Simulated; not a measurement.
Computed results, one entry a study.

### Quasi-harmonic thermodynamics of SiC (Moissanite, P6_3mc)

The structure is hexagonal, space group P6_3mc (No. 186). The conventional cell has a = 3.056 Å, b = 3.056 Å, c = 5.016 Å, α = 90.00°, β = 90.00°, γ = 120.00°. Si has 4 C at 1.87 to 1.89 Å nearest. Nearest to C lie 4 Si at 1.87 to 1.89 Å. Farther neighbours are not listed.

```
Si C
1.0
     3.05643    0.00000    0.00000
    -1.52822    2.64695    0.00000
     0.00000    0.00000    5.01595
Si C
2 2
Direct
  0.33333 0.66667 0.00460
  0.66667 0.33333 0.50460
  0.33333 0.66667 0.38040
  0.66667 0.33333 0.88040
```

```
method                                           : DFT LDA, scalar-relativistic, plane waves, PAW; PAW set soft_1
program                                          : unnamed code
settings of one run                              : cutoff 487.2 eV, 12×12×6 k-mesh, fixed occupations, search for lower states off, highest temperature 1200 K, 3×3×2 q-mesh, PAW set soft 1
cost                                             : 5 runs, 58 s in all on 1 × NVIDIA GB200 with 18 threads of Arm Neoverse V2, shared host (the runs of this entry)
notes                                            : The program’s warnings: phonon interpolation lacks quadrupole term and thermal expansion settings.
settings of these figures                        : LDA, 487.2 eV, k 12×12×6, q 3×3×2
volume expansion coefficient at 298 K            : 6.865 1e-6/K
C_P at 298 K                                     : 13.50 J/mol-atom/K
entropy at 298 K                                 : 8.511 J/mol-atom/K
isothermal bulk modulus at 298 K                 : 225.2 GPa
Grüneisen parameter at 298 K                     : 0.7064
volume at 298 K                                  : 10.23 Å³/atom
principal linear expansion coefficients at 298 K : 2.254, 2.254, 2.357 1e-6/K
```

Near room temperature SiC (Moissanite) expands by 6.86 × 10⁻⁶/K in volume by LDA, with C_P = 13.5 J/(mol K) per mole of atoms and B_T = 225 GPa. C_P at room temperature is 54 % of the classical 3R an atom, so the stiffest modes are still partly frozen out.

## How HfS2 (P-3m1) expands on warming

Symmetry: P-3m1, No. 164, trigonal system. Conventional cell: a = 3.593 Å, b = 3.593 Å, c = 5.946 Å, α = 90.00°, β = 90.00°, γ = 120.00°. Hf has 6 S at 2.53 Å nearest. Nearest to S lie 3 Hf at 2.53 Å. Farther neighbours and most contacts between anions are not listed.

```xyz
3
Lattice="3.5931 0.0000 0.0000 -1.7966 3.1117 0.0000 0.0000 0.0000 5.9463" Properties=species:S:1:pos:R:3 pbc="T T T"
Hf    0.0000    0.0000    0.0000
S     1.7966    1.0372    4.4972
S     0.0000    2.0745    1.4491
```

```
method                           : DFT PBEsol, scalar-relativistic, plane waves, PAW; PAW set soft_1
program                          : unnamed code
settings of one run              : cutoff 487.2 eV, 9×9×6 k-mesh, fixed occupations, search for lower states off, highest temperature 800 K, 3×3×2 q-mesh, PAW set soft 1
cost                             : 4 runs, 3.2 min in all on 1 × NVIDIA GB200 with 18 threads of Arm Neoverse V2, shared host (the runs of this entry)
notes                            : The program’s warnings: phonon interpolation lacks quadrupole term and thermal expansion settings.
settings of these figures        : PBEsol, 487.2 eV, k 9×9×6, q 3×3×2
C_P at 298 K                     : 22.84 J/mol-atom/K
entropy at 298 K                 : 30.78 J/mol-atom/K
isothermal bulk modulus at 298 K : 13.38 GPa
volume at 298 K                  : 22.53 Å³/atom
```

No expansion can be quoted for HfS2: by the log the coefficient moves by up to 169 × 10⁻⁶/K with the way the phonon sums are taken, more than any value in its table, so a denser q-mesh is needed. The expansion is anisotropic: the principal values at 298 K run from 9.95 to 30.2 × 10⁻⁶/K.

[Logs are printed without paths, hosts, clocks, repeated set-up lines and the standing remarks that a program may print on its own settings, such as how far it seeks lower states.]

[Hosts, paths, dates, database ids (printed as entryN), source tags and the programs' standing remarks are cut or masked in the printed files.]

[A step with changed settings may run another functional than the one named; its input shows which.]
